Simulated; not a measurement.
# B_Ca (+1) in a 54-atom cell of CaO (Fm-3m), part 2 of 2

Aim: the structure, spin and electronic states of B_Ca in CaO (Fm-3m) with charge +1. The model is a cell of 54 host atoms with 1 Ca taken out and 1 B put in.

Plane-wave PAW DFT, r2SCAN; relaxation and single points of a defect supercell at fixed charge in a uniform background.

So far. Step 2 (Relaxing the atoms, r2SCAN): Among the atoms that came to bonding distance: O28–B51 1.41 Å (from 2.40); O32–B51 1.41 Å (from 2.40); O44–B51 1.41 Å (from 2.40).

### 3. Single point on the relaxed structure

Level of this step: plane-wave PAW DFT, r2SCAN; single point of a charged defect supercell on the structure relaxed with r2SCAN; PAW set soft_1.

Defect states can disperse in a cell of this size, so the energy is taken again at a 2×2×2 shifted mesh, on the relaxed structure. This run also reports how far each state near the gap is spread.

The sampling is now a 2×2×2 shifted mesh.

qp1.point/input.yaml

```yaml
crystal:
  checkpoint: "../qp1.relax.run"
  host: checkpoint
total_charge: 1
basis:
  ecutwfc: 500
  xc_grid: 2
hamiltonian:
  xc: r2scan
  pseudopotentials: { kind: paw, paw: { folder: soft_1 } }
kpoints:
  mp_grid: { grid: [2, 2, 2], shift: [0.5, 0.5, 0.5] }
scf:
  occupations: { method: fermi_dirac, width: 0.01 }
  max_iter: 80
output:
  forces: true
  eigenvalues: true
  charged_corrections:
    epsilon: 3.85
    static_epsilon: 16.67
    defect_position: [0.666667, 0.666667, 0.333333]
  eigenstates: { localisation: true }
  populations: true
  band_densities: [{ bands: [v1, v1] }, { bands: [c1, c1] }]
  write_density: true
  write_potential: true
  volumetric_format: npy
checkpoint:
  read: "../qp1.relax.run"
  write: "../qp1.point.run"
  compress: false
  write_wavefunctions: false
  write_every: 100000
```

Command:

```sh
> dft run input.yaml --threads 4 --pin off --max-ram 7536MiB --backend cpu --events-out ev --progress --plain --runs-dir out
```

Numbers of over 12 decimals in the logs are rounded to 6 here.

What it wrote:

```text
[...]
crystal.checkpoint: the structure is that of <dir>, a `relax` run, at its step 11: its result, under r2scan at a charge of 1 e; 54 atoms read, 0 with a starting moment; crystal.structure_sha256 for this input is
[...]
Crystal: 54 atoms, lattice volume = 744.345 Å³
Basis set: ecut = 500 eV, 18883 PW (Γ), exchange–correlation on 150×150×150 points (8 copies of the dense FFT grid, shifted against one another)
Bands: 266, of which v1, the nominal top of the filled ones, is band 212 counted from 1 (211 counted from 0)
Symmetry: 1 space group operations
[...]
k-points: 4 of 8 (time reversal used)
[...]
SCF iter   6: F=-62981.489899 eV  HF=-62981.489899 eV  |F-HF|=6.80e-9  |Δ(HF+E_count)|=   6.87e-8  Δρ=1.95e-6  dr2=2.33e-8  dr2_τ=2.99e-9  ethr=2.36e-11  ⟨swp⟩=23.2  Hψ=8800  notcnv=0
SCF 1 converged in 6 iterations: F = -62981.489899 eV  dr2 = 2.33e-8
[...]
SCF converged after 6 iterations
Free energy (F): -62981.489899 eV
[...]
Internal energy: -62981.489899 eV  (E = F + TS)
E sigma→0 (E₀):  -62981.489899 eV
Fermi energy:    9.467557 eV
[...]
--- Forces (eV/Å), atoms counted from 1 ---
  atom   1  Ca     0.00437432     0.00323484     0.01253625
  atom   2  O     -0.00435072    -0.00470320    -0.00177227
  [... 12 atoms left out ...]
  atom  15  Ca     0.00311110     0.00556369     0.00520160
  [... 12 atoms left out ...]
  atom  28  O     -0.00001858     0.00010991    -0.02107683
  [... 3 atoms left out ...]
  atom  32  O      0.00237633    -0.02278376    -0.00019771
  [... 1 atom left out ...]
  atom  34  O     -0.01756564    -0.00986744    -0.01100710
  [... 4 atoms left out ...]
  atom  39  Ca     0.00584692     0.00263533     0.00556614
  [... 4 atoms left out ...]
  atom  44  O     -0.02147959     0.00257603    -0.00108789
  [... 1 atom left out ...]
  atom  46  O     -0.01020231    -0.01794203    -0.01013811
  [... 3 atoms left out ...]
  atom  50  O     -0.01159609    -0.01100479    -0.01562528
  atom  51  B      0.00793260     0.00980550     0.00548392
  [... 1 atom left out ...]
  atom  53  Ca     0.00660019     0.00741308     0.00267595
  [... 1 atom left out ...]
  max |Σ_I F_I| component: 6.28e-3 eV/Å
--- Charged-cell corrections in eV (Makov–Payne, q = +1.000 e, ε = 3.850 of the electrons, 16.670 with the ions) ---
[...]
E_corr1          = +0.595995  (monopole, q²α_M/2εL)
  F Makov-Payne    = n/a  (the rows are of the electrons' constant alone; dft place-levels tells what screens the charge)
[...]
--- Band table (eV) ---
[...]
[... further k-points left out ...]
--- Löwdin populations: 54 sites ---
  site symbol       q [e]
     0     Ca      8.3313
     1      O      7.3582
  [... 12 atoms left out ...]
    14     Ca      8.3288
  [... 12 atoms left out ...]
    27      O      6.8859
  [... 3 atoms left out ...]
    31      O      6.8860
  [... 1 atom left out ...]
    33      O      7.3669
  [... 4 atoms left out ...]
    38     Ca      8.3288
  [... 4 atoms left out ...]
    43      O      6.8860
  [... 1 atom left out ...]
    45      O      7.3669
  [... 3 atoms left out ...]
    49      O      7.3669
    50      B      2.4985
  [... 1 atom left out ...]
    52     Ca      8.3287
  [... 1 atom left out ...]
  spilling = 0.017988 (of n_electrons = 424.000000)
--- Band densities, each state counted as filled ---
  window                                       electrons  max residual (eV)  cut levels
  bands: [v1, v1]                               2.000000             3.4e-9           1
  bands: [c1, c1]                               2.000000             4.6e-4           0
```

Elapsed: 94 s, on 4 threads of Arm Neoverse V1, shared host; peak memory 4.6 GiB.

Under r2SCAN at a 2×2×2 shifted mesh the largest force component on this structure is 0.02 eV/Å.

From eigenstates.tsv, first k-point; energies on the run's zero. The participation number counts the atoms that a state is spread over, of 54; bands count from 0.

| spin | band | energy (eV) | occupation | participation | largest share on | share |
| --- | --- | --- | --- | --- | --- | --- |
| both | 206 | 6.893 | 2.00 | 13.8 | O50 | 0.14 |
| both | 207 | 6.968 | 2.00 | 20.0 | O52 | 0.10 |
| both | 208 | 7.039 | 2.00 | 16.1 | O34 | 0.13 |
| both | 209 | 7.039 | 2.00 | 16.1 | O50 | 0.14 |
| both | 210 | 7.176 | 2.00 | 6.6 | O34 | 0.29 |
| both | 211 | 7.176 | 2.00 | 6.5 | O50 | 0.35 |
| both | 212 | 11.967 | 0.00 | 42.9 | Ca29 | 0.04 |
| both | 213 | 11.977 | 0.00 | 42.6 | Ca19 | 0.04 |
| both | 214 | 11.978 | 0.00 | 42.6 | Ca29 | 0.04 |
| both | 215 | 12.219 | 0.00 | 39.7 | Ca29 | 0.05 |
| both | 216 | 12.384 | 0.00 | 38.3 | Ca19 | 0.05 |

Under r2SCAN at the first k-point of a 2×2×2 shifted mesh, the highest filled state is spread over 7 of 54 atoms, and the lowest empty one, 4.79 eV above it, is spread over 43 of 54 atoms.

Valence electrons by atom (Löwdin), nearest atoms first, with the excess over far atoms of the same element, which can also hold differences between inequivalent host sites (the log counts sites from 0):

| atom | distance from the centre (Å) | electrons | excess |
| --- | --- | --- | --- |
| B51 | 1.11 | 2.498 | - |
| O28 | 1.87 | 6.886 | -0.474 |
| O44 | 1.87 | 6.886 | -0.474 |
| O32 | 1.87 | 6.886 | -0.474 |
| O46 | 2.61 | 7.367 | 0.007 |
| O50 | 2.61 | 7.367 | 0.007 |
| O34 | 2.61 | 7.367 | 0.007 |
| Ca53 | 3.28 | 8.329 | -0.003 |

Smooth density of the highest filled band in the ac plane at fractional y = 0.667, through the centre, with atoms of Ca and B within 0.45 Å of it.

Values in units of 1e-3 Å⁻³, 13 rows by 16 columns, each cell a mean:
```
0.5 0.5 0.3 0.2 0.1 0.1 0.1 0.1 0.1 0.1 0.1 0.2 0.1 0.1 0.1 0.2
0.1 0.2 0.2 0.2 0.2 0.1 0.0 0.0 0.1 0.2 0.1 0.1 0.1 0.0 0.1 0.1
0.1 0.3 0.2 0.2 0.4 0.1 0.1 0.1 0.0 0.2 0.3 0.2 0.3 0.1 0.0 0.0
0.1 0.2 0.2 0.1 0.6 0.3 0.1 0.1 0.1 0.4 1.6 0.8 0.2 0.2 0.1 0.1
0.1 0.1 0.0 0.0 0.2 0.4 0.4 0.4 0.6 0.5 0.8 0.9 0.2 0.1 0.1 0.1
0.1 0.0 0.0 0.1 0.1 0.1 0.5 1.3 2.7 2.8 1.3 0.9 0.3 0.1 0.1 0.1
0.1 0.2 0.1 0.0 0.1 0.0 0.0 0.3 1.4 2.5 1.8 2.4 2.6 0.7 0.1 0.1
0.3 0.3 0.2 0.1 0.1 0.1 0.1 0.2 0.1 0.4 0.5 1.2 3.2 2.5 0.5 0.5
1.7 0.9 0.2 0.1 0.2 0.2 0.1 0.2 0.2 0.1 0.0 0.2 1.0 1.9 1.2 0.7
0.6 0.4 0.2 0.2 0.1 0.1 0.1 0.2 0.5 0.3 0.1 0.1 0.8 2.8 2.8 0.7
0.1 0.1 0.0 0.1 0.1 0.0 0.0 0.1 0.3 0.5 0.2 0.2 0.2 1.6 2.8 1.0
0.1 0.1 0.1 0.0 0.1 0.0 0.1 0.1 0.0 0.1 0.1 0.2 0.2 0.2 1.0 0.6
0.4 0.1 0.1 0.1 0.1 0.1 0.0 0.0 0.0 0.1 0.1 0.1 0.1 0.0 0.1 0.5
```
Columns run along a (10.2 Å), rows up along c (10.2 Å). Atoms in or near the plane, at fractional coordinates: Ca at (0.99, 0.00), Ca at (0.99, 0.33), Ca at (0.00, 0.67), Ca at (0.33, 0.00), Ca at (0.32, 0.33), Ca at (0.34, 0.66), Ca at (0.67, 0.99), B at (0.62, 0.29), Ca at (0.67, 0.66).

Smooth density of the lowest empty band in the ac plane at fractional y = 0.667, through the centre, with atoms of Ca and B within 0.45 Å of it.

Ten steps, logarithmic in the rise over the least value, from '0' (0.01 × 1e-2 Å⁻³) to '9' (1.09 × 1e-2 Å⁻³), each cell a mean:
```
99986678999987667899998666789
99876667899987777787888766677
77766666777877777776777766666
66666666666666677766677766666
66666666776666667776667777777
87766677887665567887666777888
98776678999766567899876677899
99876678999986667899987667899
99976667899997667899987666789
99987666789987666678987666678
77877666667765555566887656667
67777666666543334445677765666
66677777766543101234567776666
76667778887543200123456777778
97666778999753212233345678999
98766667899853223444334556889
99976667899974344555322345689
88887777889976555555421245678
76777777777776555544310135666
66666777766666555443210024666
66566677776666666543333224677
86666678887666667776544445799
98766679999876667999865556899
99876678999986667999987666899
```
Columns run along a (10.2 Å), rows up along c (10.2 Å). Atoms in or near the plane, at fractional coordinates: Ca at (0.99, 0.00), Ca at (0.99, 0.33), Ca at (0.00, 0.67), Ca at (0.33, 0.00), Ca at (0.32, 0.33), Ca at (0.34, 0.66), Ca at (0.67, 0.99), B at (0.62, 0.29), Ca at (0.67, 0.66).

Electrostatic potential energy in the ac plane at fractional y = 0.667, through the centre, with atoms of Ca and B within 0.45 Å of it. With pseudopotentials it is smooth inside the atoms' cores, unlike the true potential.

Values in eV, 13 rows by 16 columns, each cell a mean:
```
-37 -13   8   9  -6 -39 -28   4  10  -1 -38 -43  -3  10   8 -13
  6   6   9  11  10   5   2   7  11  10   5  -2   4  10  11  10
  9  11  11   8   5   7  10  11   9   7   7   9  10  10   6   4
-23   5  11   5 -22 -33  -4  10   7 -12 -30  -6   9   9  -4 -36
-52 -15   8   9 -13 -50 -35   3   9  -7 -49 -44  -1  10   4 -31
 -7  -3   8  11   9  -3  -8   4  11  10  -2 -14   0  10  11   6
 10  10  10   9   8   9  10  11  12  13  12  10  10  10   9   9
 -3   9  10   0 -19  -9   8  12  11  12  13  13  13   9  -5 -20
-46  -3   9   2 -38 -53 -13   8   4  -8   4  12  13  11  -5 -49
-24  -5   9  10   0 -23 -13   6   5 -19 -18   8  13  13   9  -6
  8   8  10  11  10   8   8   9  10   7   3   9  12  12  11   9
  3  10  11   6  -3   1   9  11   8   2   2   9  12  10   1  -8
-42  -2  10   3 -34 -47 -11   9   7 -17 -45 -18   7   9  -4 -47
```
Columns run along a (10.2 Å; values clipped at the 3rd and 97th percentile), rows up along c (10.2 Å). Atoms in or near the plane, at fractional coordinates: Ca at (0.99, 0.00), Ca at (0.99, 0.33), Ca at (0.00, 0.67), Ca at (0.33, 0.00), Ca at (0.32, 0.33), Ca at (0.34, 0.66), Ca at (0.67, 0.99), B at (0.62, 0.29), Ca at (0.67, 0.66).

From the caveats of place-levels on the r2SCAN run of this state at a 2×2×2 shifted mesh, each cut to its opening words:

- charge +1: how wide its charge is, is not read beside other atoms or cores, and a band state would take no correction
- charge +1: its alignment with the host at atomic sites is doubtful: the cell is too small to show whether the defect's potential has decayed: take a larger one

### 4. Summary of results

| Item | Value |
| --- | --- |
| charge | +1 |
| total moment | none, the run has no spin polarisation |
| energy gained in the first finished relaxation of this state as set up | 8.84 eV, from the randomly displaced start |
| largest displacement from the ideal sites | 1.10 Å |
| neighbours of B51 | O 1.41, O 1.41, O 1.41, Ca 2.71, Ca 2.71, Ca 2.71 Å |
| move of B51 off its site | 1.10 Å |
| highest filled state at the first k-point | spread over 7 of 54 atoms |
| lowest empty state at the first k-point | 4.79 eV above it, spread over 43 of 54 atoms |

**Reading.** At charge +1 the cell relaxes by 8.84 eV from its start (a figure that depends in part on that start) in its first finished relaxation; after the last one (r2SCAN) atoms stand up to 1.10 Å from the ideal sites; at the first k-point the highest filled state is spread over 7 of 54 atoms and the lowest empty one lies 4.79 eV above it. place-levels (r2SCAN) holds charge +1 at 0 μB, and puts (+1/0) at 4.79 eV (no change of the lowest state) above the valence top, with a gap of 4.20 eV. The energy fell by 8.840 eV from the randomly displaced start; against the sites as typed, B51 ends farthest off, by 1.10 Å, once the mean shift is taken out. B51 ends 1.11 Å from where it was put, so the defect's name tells the start alone. Against a neutral run at the same places, place-levels reads the difference in charge as wide (2.95 Å where it is widest against the cell, wide from 1.44 Å); the carrier so read can be that of either run. What this leaves open: r2SCAN makes the gap too small and tends to spread out bound carriers.

[Logs are printed without paths, hosts, clocks, repeated set-up lines and the standing remarks that a program may print on its own settings, such as how far it seeks lower states.]

[Hosts, paths, dates, database ids (printed as entryN), source tags and the programs' standing remarks are cut or masked in the printed files.]

[A defect's name tells the site on which it was built; relaxed atoms can leave that site.]

[For some hosts the program warned that the k-mesh of the response run may be too coarse for force constants and the static dielectric constant; such warnings are not shown here.]
